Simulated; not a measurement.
## Cost against accuracy in the optics of SiI2 (model structure)

Settings are changed, step by step, from a base run on SiI2 (model structure). The structure is a model built here, which may or may not match a known phase.

Program: an electronic-structure code. Level of theory: DFT, PBE, plane-wave PAW, default files, scalar-relativistic, independent-particle optical response without local fields. Results are calculated unless marked as measured.

**1. Set-up**

The cell holds 3 atoms: 2 I and 1 Si. Cell: a = 4.046 Å, b = 4.046 Å, c = 30.452 Å, α = 90.0°, β = 90.0°, γ = 120.0°. All Ge replaced by Si in a single layer of GeI2. Vacuum lies along c. The height across the vacuum is the one that the program set for its solve, not the one typed.

**2. Relaxation**

The structure was built or cut out here, so it is relaxed before any spectrum is computed.

This step: DFT, PBE, plane-wave PAW, default files, scalar-relativistic, relaxation.

The input, input.yaml:

```yaml
crystal:
  lattice:
    - [4.04594724, 0.0, 0.0]
    - [-2.02297362, 3.50389309, 0.0]
    - [0.0, 0.0, 19.395]
  atoms:
    - { symbol: I, position: [0.0, 0.0, 0.58574132] }
    - { symbol: I, position: [0.66666667, 0.33333333, 0.41425868] }
    - { symbol: Si, position: [0.33333333, 0.66666667, 0.5] }
  periodic: [true, true, false]
kpoints:
  mp_grid: { grid: [8, 8, 1] }
scf:
  occupations: { method: fermi_dirac, width: 0.05 }
hamiltonian:
  xc: pbe
  pseudopotentials: { kind: paw }
output:
  forces: true
  stress: true
relax:
  f_tol: 0.02
  max_steps: 50
  cell: {}
```

The run is started by

```console
dft run input.yaml --threads 4 --pin off --max-ram 8192MiB --backend cpu --events-out ev --progress --plain --runs-dir out
```

Numbers of over 12 decimals in the logs are rounded to 6 here.

The program printed:

```text
[...]
F+E_penalty+E_count = -15661.83053419 eV   max|allowed force component| = 7.101e-4 eV/Å   (the final SCF, on the basis selected at the relaxed cell)
  cell:  # Å, volume = 467.3714 Å³
    - [4.209778, 0, 0]
    - [-2.104889, 3.645774, 0]
    - [0, 0, 30.4518116056]
  atoms:
    - { symbol: I, position: [1.8372898841353598e-19, 3.6745797682707033e-19, 0.374206] }
    - { symbol: I, position: [0.666667, 0.333333, 0.262702] }
    - { symbol: Si, position: [0.333333, 0.666667, 0.318454] }
[key lines of the parts left out:]
SCF converged after 8 iterations
Free energy (F): -15661.830534 eV
Fermi energy:    -4.567081 eV
P = ½ c Tr σ = -0.0036 N/m
```

Run time: 6.1 s. Hardware: 4 threads of Intel Xeon 6975P-C (Granite Rapids), shared host; peak memory 0.83 GiB.

With the open boundary the program solves in a cell lengthened to 30.5 Å along the normal; volumes below are of that cell.

Relaxation path:

```
step  energy less that of the first step (eV)  largest force component (eV/Å)  volume (Å³)
   1                                   0.0000                          0.4794       431.70
   2                                  -0.0749                          0.1886       446.02
   3                                  -0.0971                          0.0455       456.99
   4                                  -0.1014                          0.0100       468.24
   5                                  -0.1014                          0.0008       467.37
  6*                                  -0.1022                          0.0007       467.37
```

Relaxation steps marked * repeat the geometry before them on a plane-wave basis chosen anew for their cell, so energy and pressure can jump there.

Forces are held to the 12 operations that the run works with; a distortion that breaks them can't arise in this run.

```
cell as run  before  after  change
      a (Å)   4.046  4.210  +4.0 %
      b (Å)   4.046  4.210  +4.0 %
```

The atoms that moved most (Å, along periodic axes as changes of fractional coordinates times the final cell, across vacuum about the mean position):

```
atom     dx     dy      dz  length
  I1  0.000  0.000   0.035   0.035
  I2  0.000  0.000  -0.035   0.035
```

The relaxed structure:

```xyz
3
Lattice="4.2098 0.0000 0.0000 -2.1049 3.6458 0.0000 0.0000 0.0000 30.4518" Properties=species:S:1:pos:R:3
I     0.0000    0.0000   11.3952
I     2.1049    1.2153    7.9998
Si    0.0000    2.4305    9.6975
```

The relaxation ends with a largest force component of 7.1e-4 eV/Å.

**3. Spectrum**

The spectrum is a sum over vertical transitions between filled and empty bands at the fixed density, so many empty bands are needed.

This step: DFT, PBE, plane-wave PAW, default files, scalar-relativistic, independent-particle optical response without local fields.

The input, input.yaml:

```yaml
crystal:
  lattice:
    - [4.2097777084, 0.0, 0.0]
    - [-2.1048888542, 3.6457744398, 0.0]
    - [0.0, 0.0, 18.4]
  atoms:
    - { symbol: I, position: [0.0, 0.0, 0.5922687018] }
    - { symbol: I, position: [0.6666666667, 0.3333333333, 0.4077312982] }
    - { symbol: Si, position: [0.3333333333, 0.6666666667, 0.5] }
kpoints:
  mp_grid: { grid: [7, 7, 1] }
scf:
  occupations: { method: fixed }
hamiltonian:
  xc: pbe
  pseudopotentials: { kind: paw }
output:
  optics:
    e_range: [0, 10]
    de: 0.05
    sigma: 0.15
    nscf_kmesh: { grid: [15, 15, 1] }
    bands: { spectra_wanted_up_to: 10 }
```

The program printed:

```text
[...]
Crystal: 3 atoms, lattice volume = 282.401 Å³
Basis set: ecut = 420 eV, 5479 PW (Γ)
Bands: 23, of which v1, the nominal top of the filled ones, is band 19 counted from 1 (18 counted from 0)
[...]
k-points: 8 of 49
[...]
SCF 1 converged in 9 iterations: F = -15661.829583 eV  dr2 = 5.24e-12
[...]
SCF converged after 9 iterations
Free energy (F): -15661.829583 eV
[...]
Fermi energy:    -1.413830 eV
[...]
(head of the table of spectra)
# eps_inf(xx yy zz) = 4.429986 4.429986 3.518246
# eps_inf_bands = all
# eps_inf_summed_bands(xx yy zz) = 4.386887 4.386887 3.476110
# eps_inf_completed(xx yy zz) = 4.429986 4.429986 3.518246
# k_sum = mesh_cells
# eps2_relative_error = 0.0006
# eps_inf_relative_error = 0.0039
# f_sum_n_eff(xx yy zz) = 17.594982 17.594982 17.664470 of n_electrons = 38.000000
# f_sum_n_eff_momentum_only(xx yy zz) = 15.857471 15.857471 15.928790
# n_bands = 50
# n_bands_set_by = photon_energy
# valid_up_to_ev = 14.082207
# evaluated_top_ev = 61.550000
# all_electron_strengths = true
# band_completion = completed
# lanczos_steps = 10
# wanted_up_to_ev = 10.000000
# change_inside_cells = 0.0012 (estimated)
```

The job ended after 14 s (4 threads; peak memory 1.3 GiB).

This step gave:

- static polarisability along x: 5.022 Å
- onset (0.5 % absorbance, or the direct gap if higher): 2.104 eV
- strongest absorbance peak: 4.024 eV
- peak absorbance: 19.24 %
- least direct gap on the mesh: 2.104 eV
- bands summed: 50
- spectra valid up to: 14.08 eV
- program's estimate of the k-sum error in Im epsilon: 0.06 %
- electrons in the f-sum: 17.59

The absorbance of the free sheet, E ∥ x or y has structure finer than the step of the table below, so its rows give means over 0.5 eV, whole bins alone (the curve runs from 0 to 10 eV). Peaks (eV: height): 4.00: 19.2, 5.20: 14.8, 7.45: 13.9.

Table of absorbance of the free sheet, E ∥ x or y by photon energy; means over each step:

```
photon energy (eV)  absorbance of the free sheet, E ∥ x or y (%)
               1.5                                        1.7e-4
               2.0                                          1.67
               2.5                                          9.69
               3.0                                          13.0
               3.5                                          16.5
               4.0                                          17.4
               4.5                                          13.5
               5.0                                          12.6
               5.5                                          9.13
               6.0                                          3.09
               6.5                                          3.38
               7.0                                          5.22
               7.5                                          12.2
               8.0                                          11.2
               8.5                                          8.14
               9.0                                          6.78
               9.5                                          7.13
```

**4. Biaxial strain, x +6.0 %, y +6.0 %**

Deforming the cell changes overlaps and with them gaps and oscillator strengths.

input.yaml, the sections that differ from step 3:

```yaml
crystal:
  lattice:
    - [4.4623643709, 0.0, 0.0]
    - [-2.2311821855, 3.8645209062, 0.0]
    - [0.0, 0.0, 18.4]
  atoms:
    - { symbol: I, position: [0.0, 0.0, 0.5922687018] }
    - { symbol: I, position: [0.6666666667, 0.3333333333, 0.4077312982] }
    - { symbol: Si, position: [0.3333333333, 0.6666666667, 0.5] }
output:
  optics:
    e_range: [0, 10]
    de: 0.05
    sigma: 0.15
    nscf_kmesh: { grid: [12, 12, 1] }
    bands: { spectra_wanted_up_to: 10 }
# kpoints, scf, hamiltonian: as in step 3
```

The program printed:

```text
[...]
Crystal: 3 atoms, lattice volume = 317.306 Å³
Basis set: ecut = 420 eV, 6235 PW (Γ)
Bands: 23, of which v1, the nominal top of the filled ones, is band 19 counted from 1 (18 counted from 0)
[...]
k-points: 8 of 49
[...]
SCF 1 converged in 10 iterations: F = -15661.691811 eV  dr2 = 5.08e-13
[...]
SCF converged after 10 iterations
Free energy (F): -15661.691811 eV
[...]
Fermi energy:    -2.360020 eV
[...]
(head of the table of spectra)
# eps_inf(xx yy zz) = 4.097911 4.097911 3.300327
# eps_inf_bands = all
# eps_inf_summed_bands(xx yy zz) = 4.056225 4.056225 3.260024
# eps_inf_completed(xx yy zz) = 4.097911 4.097911 3.300327
# k_sum = mesh_cells
# eps2_relative_error = 0.0010
# eps_inf_relative_error = 0.0038
# f_sum_n_eff(xx yy zz) = 17.293260 17.293260 17.341590 of n_electrons = 38.000000
# f_sum_n_eff_momentum_only(xx yy zz) = 15.722350 15.722350 15.749333
# n_bands = 51
# n_bands_set_by = photon_energy
# valid_up_to_ev = 13.994409
# evaluated_top_ev = 60.600000
# all_electron_strengths = true
# band_completion = completed
# lanczos_steps = 16
# wanted_up_to_ev = 10.000000
# change_inside_cells = 0.0048 (estimated)
```

Elapsed: 13 s, on 4 threads; peak memory 1 GiB; 49 s of CPU time.

This step gave:

```
static polarisability along x                         : 4.536 Å
onset (0.5 % absorbance, or the direct gap if higher) : 2.173 eV
strongest absorbance peak                             : 3.606 eV
peak absorbance                                       : 20.13 %
least direct gap on the mesh                          : 2.173 eV
bands summed                                          : 51
spectra valid up to                                   : 13.99 eV
program's estimate of the k-sum error in Im epsilon   : 0.1 %
electrons in the f-sum                                : 17.29
```

The atoms keep their fractional positions in the strained cell; they aren't relaxed.

The runs together. Table of absorbance of the free sheet by photon energy; read off at these points:

```
photon energy (eV)  base run (%)  biaxial strain, x +6.0 %, y +6.0 % (%)
             1.500             0                                       0
             1.750       0.00245                                  8.6e-5
             2.000         0.973                                   0.148
             2.250          4.99                                    2.30
             2.500          10.5                                    6.17
             2.750          12.0                                    14.8
             3.000          12.3                                    16.3
             3.250          16.6                                    18.7
             3.350          17.5                                    19.3
             3.500          16.2                                    19.7
             3.600          15.9                                    20.1
             3.750          16.1                                    18.4
             4.000          19.2                                    14.2
             4.250          14.6                                    14.0
             4.500          13.5                                    9.71
             4.750          12.8                                    9.94
             5.000          11.4                                    2.54
             5.200          14.8                                   0.886
             5.250          14.6                                   0.825
             5.500          9.46                                       -
             5.750          3.41                                       -
             6.000          3.05                                       -
             6.250          3.38                                       -
             6.500          3.26                                       -
             6.750          3.73                                       -
             7.000          4.75                                       -
             7.250          8.70                                       -
             7.450          13.9                                       -
             7.500          13.8                                       -
             7.750          10.9                                       -
             8.000          11.6                                       -
             8.250          10.3                                       -
             8.500          7.84                                       -
             8.750          6.92                                       -
             9.000          6.81                                       -
             9.250          6.84                                       -
             9.500          7.15                                       -
             9.750          7.32                                       -
            10.000          8.08                                       -
```

The static polarisability goes from 5.02 to 4.54 Å, the least direct gap goes from 2.10 to 2.17 eV, the onset goes from 2.10 to 2.17 eV and the strongest peak goes from 4.02 to 3.61 eV, at about the same cost.

**5. Line width, 0.03 eV**

Only the lines' width or shape changes, not the transitions.

input.yaml, the sections that differ from step 4:

```yaml
crystal:
  lattice:
    - [4.2097777084, 0.0, 0.0]
    - [-2.1048888542, 3.6457744398, 0.0]
    - [0.0, 0.0, 18.4]
  atoms:
    - { symbol: I, position: [0.0, 0.0, 0.5922687018] }
    - { symbol: I, position: [0.6666666667, 0.3333333333, 0.4077312982] }
    - { symbol: Si, position: [0.3333333333, 0.6666666667, 0.5] }
output:
  optics:
    e_range: [0, 10]
    de: 0.05
    sigma: 0.03
    nscf_kmesh: { grid: [15, 15, 1] }
    bands: { spectra_wanted_up_to: 10 }
# kpoints, scf, hamiltonian: as in step 4
```

The program printed:

```text
[...]
Crystal: 3 atoms, lattice volume = 282.401 Å³
Basis set: ecut = 420 eV, 5479 PW (Γ)
Bands: 23, of which v1, the nominal top of the filled ones, is band 19 counted from 1 (18 counted from 0)
[...]
k-points: 8 of 49
[...]
SCF 1 converged in 9 iterations: F = -15661.829583 eV  dr2 = 5.24e-12
[...]
SCF converged after 9 iterations
Free energy (F): -15661.829583 eV
[...]
Fermi energy:    -1.413830 eV
[...]
(head of the table of spectra)
# eps_inf(xx yy zz) = 4.426886 4.426886 3.516565
# eps_inf_bands = all
# eps_inf_summed_bands(xx yy zz) = 4.381964 4.381964 3.473288
# eps_inf_completed(xx yy zz) = 4.426886 4.426886 3.516565
# k_sum = mesh_cells
# eps2_relative_error = 0.0009
# eps_inf_relative_error = 0.0039
# f_sum_n_eff(xx yy zz) = 17.454532 17.454532 17.550505 of n_electrons = 38.000000
# f_sum_n_eff_momentum_only(xx yy zz) = 15.783064 15.783064 15.872294
# n_bands = 49
# n_bands_set_by = photon_energy
# valid_up_to_ev = 14.199849
# evaluated_top_ev = 60.850000
# all_electron_strengths = true
# band_completion = completed
# lanczos_steps = 11
# wanted_up_to_ev = 10.000000
# change_inside_cells = 0.0017 (estimated)
```

It took 16 s on 4 threads; peak memory 1.3 GiB; 62 s of CPU time.

Numbers from this step:

| Item | Value |
| --- | --- |
| static polarisability along x | 5.018 Å |
| onset (0.5 % absorbance, or the direct gap if higher) | 2.104 eV |
| strongest absorbance peak | 4.016 eV |
| peak absorbance | 24.39 % |
| least direct gap on the mesh | 2.104 eV |
| bands summed | 49 |
| spectra valid up to | 14.20 eV |
| program's estimate of the k-sum error in Im epsilon | 0.09 % |
| electrons in the f-sum | 17.45 |

The absorbance of the free sheet has structure finer than the step of the table below, so its rows give means over 0.25 eV, whole bins alone (the curve runs from 0 to 10 eV). Peaks (eV: height): base run 4.000: 19.2, 5.200: 14.8, 7.450: 13.9; line width, 0.03 eV 2.650: 13.7, 3.350: 20.3, 4.000: 24.0, 5.200: 19.3, 5.500: 13.1, 7.450: 17.3.

The runs together. Absorbance of the free sheet against photon energy; means over each step:

```
photon energy (eV)  base run (%)  line width, 0.03 eV (%)
              1.50             0                        0
              1.75        0.0186                        0
              2.00          1.26                    0.764
              2.25          5.09                     4.95
              2.50          10.2                     10.9
              2.75          12.0                     12.0
              3.00          12.5                     12.2
              3.25          16.3                     16.9
              3.50          16.4                     16.0
              3.75          16.3                     16.0
              4.00          18.5                     19.4
              4.25          15.0                     14.0
              4.50          13.5                     13.6
              4.75          12.7                     12.8
              5.00          12.0                     10.8
              5.25          13.9                     15.0
              5.50          9.26                     9.29
              5.75          3.87                     2.94
              6.00          3.03                     3.03
              6.25          3.34                     3.45
              6.50          3.30                     3.23
              6.75          3.76                     3.72
              7.00          4.89                     4.71
              7.25          9.00                     8.33
              7.50          13.2                     14.2
              7.75          11.2                     10.7
              8.00          11.4                     11.7
              8.25          10.2                     10.3
              8.50          7.94                     7.76
              8.75          6.95                     6.86
              9.00          6.78                     6.84
              9.25          6.87                     6.79
              9.50          7.15                     7.16
              9.75          7.37                     7.27
```

The static polarisability stays at 5.02 Å, the least direct gap stays at 2.10 eV, the onset stays at 2.10 eV and the strongest peak stays at 4.02 eV, at about the same cost.

**6. Cost and result**

Times are for 4 threads of Intel Xeon 6975P-C (Granite Rapids), shared host. Results by setting:

```
no.                                 run  static polarisability along x (Å)  strongest absorbance peak (eV)  onset (0.5 % absorbance, or the direct gap if higher) (eV)  time  memory (GiB)
  1                            spectrum                              5.022                           4.024                                                       2.104  14 s           1.3
  2  biaxial strain, x +6.0 %, y +6.0 %                              4.536                           3.606                                                       2.173  13 s           1.0
  3                 line width, 0.03 eV                              5.018                           4.016                                                       2.104  16 s           1.3
```

**7. Outcome**

| Quantity | Value |
| --- | --- |
| static polarisability along x | 5.02 Å |
| onset (0.5 % absorbance, or the direct gap if higher) | 2.10 eV |
| strongest absorbance peak | 4.02 eV |
| peak absorbance | 19.2 % |

What this shows: The static polarisability moves most in “biaxial strain, x +6.0 %, y +6.0 %” (-10 %). It changes by under 1 % in “line width, 0.03 eV”. Lines 0.15 eV wide carry a tail of absorption under the direct gap, past the threshold already at 1.96 eV. Across the runs of step 6 the static polarisability along x runs from 4.54 Å (biaxial strain, x +6.0 %, y +6.0 %) to 5.02 Å (spectrum). Excitons and phonon-assisted transitions are missing, and so are local fields; PBE gaps are as a rule too small, which pulls the onset down and the polarisability up. In the base run ε includes the program's bounded estimate of what the bands above those summed add. Spin-orbit coupling is left out although heavy atoms are present. In the base run the cell is 18.4 Å high, and the in-plane polarisability is (ε − 1) times that height over 4π; a run in another cell uses its own height.

[Logs are printed without paths, hosts, clocks, repeated set-up lines and the standing remarks that a program may print on its own settings, such as how far it seeks lower states.]

[Hosts, paths, dates, database ids (printed as entryN), source tags and the programs' standing remarks are cut or masked in the printed files.]
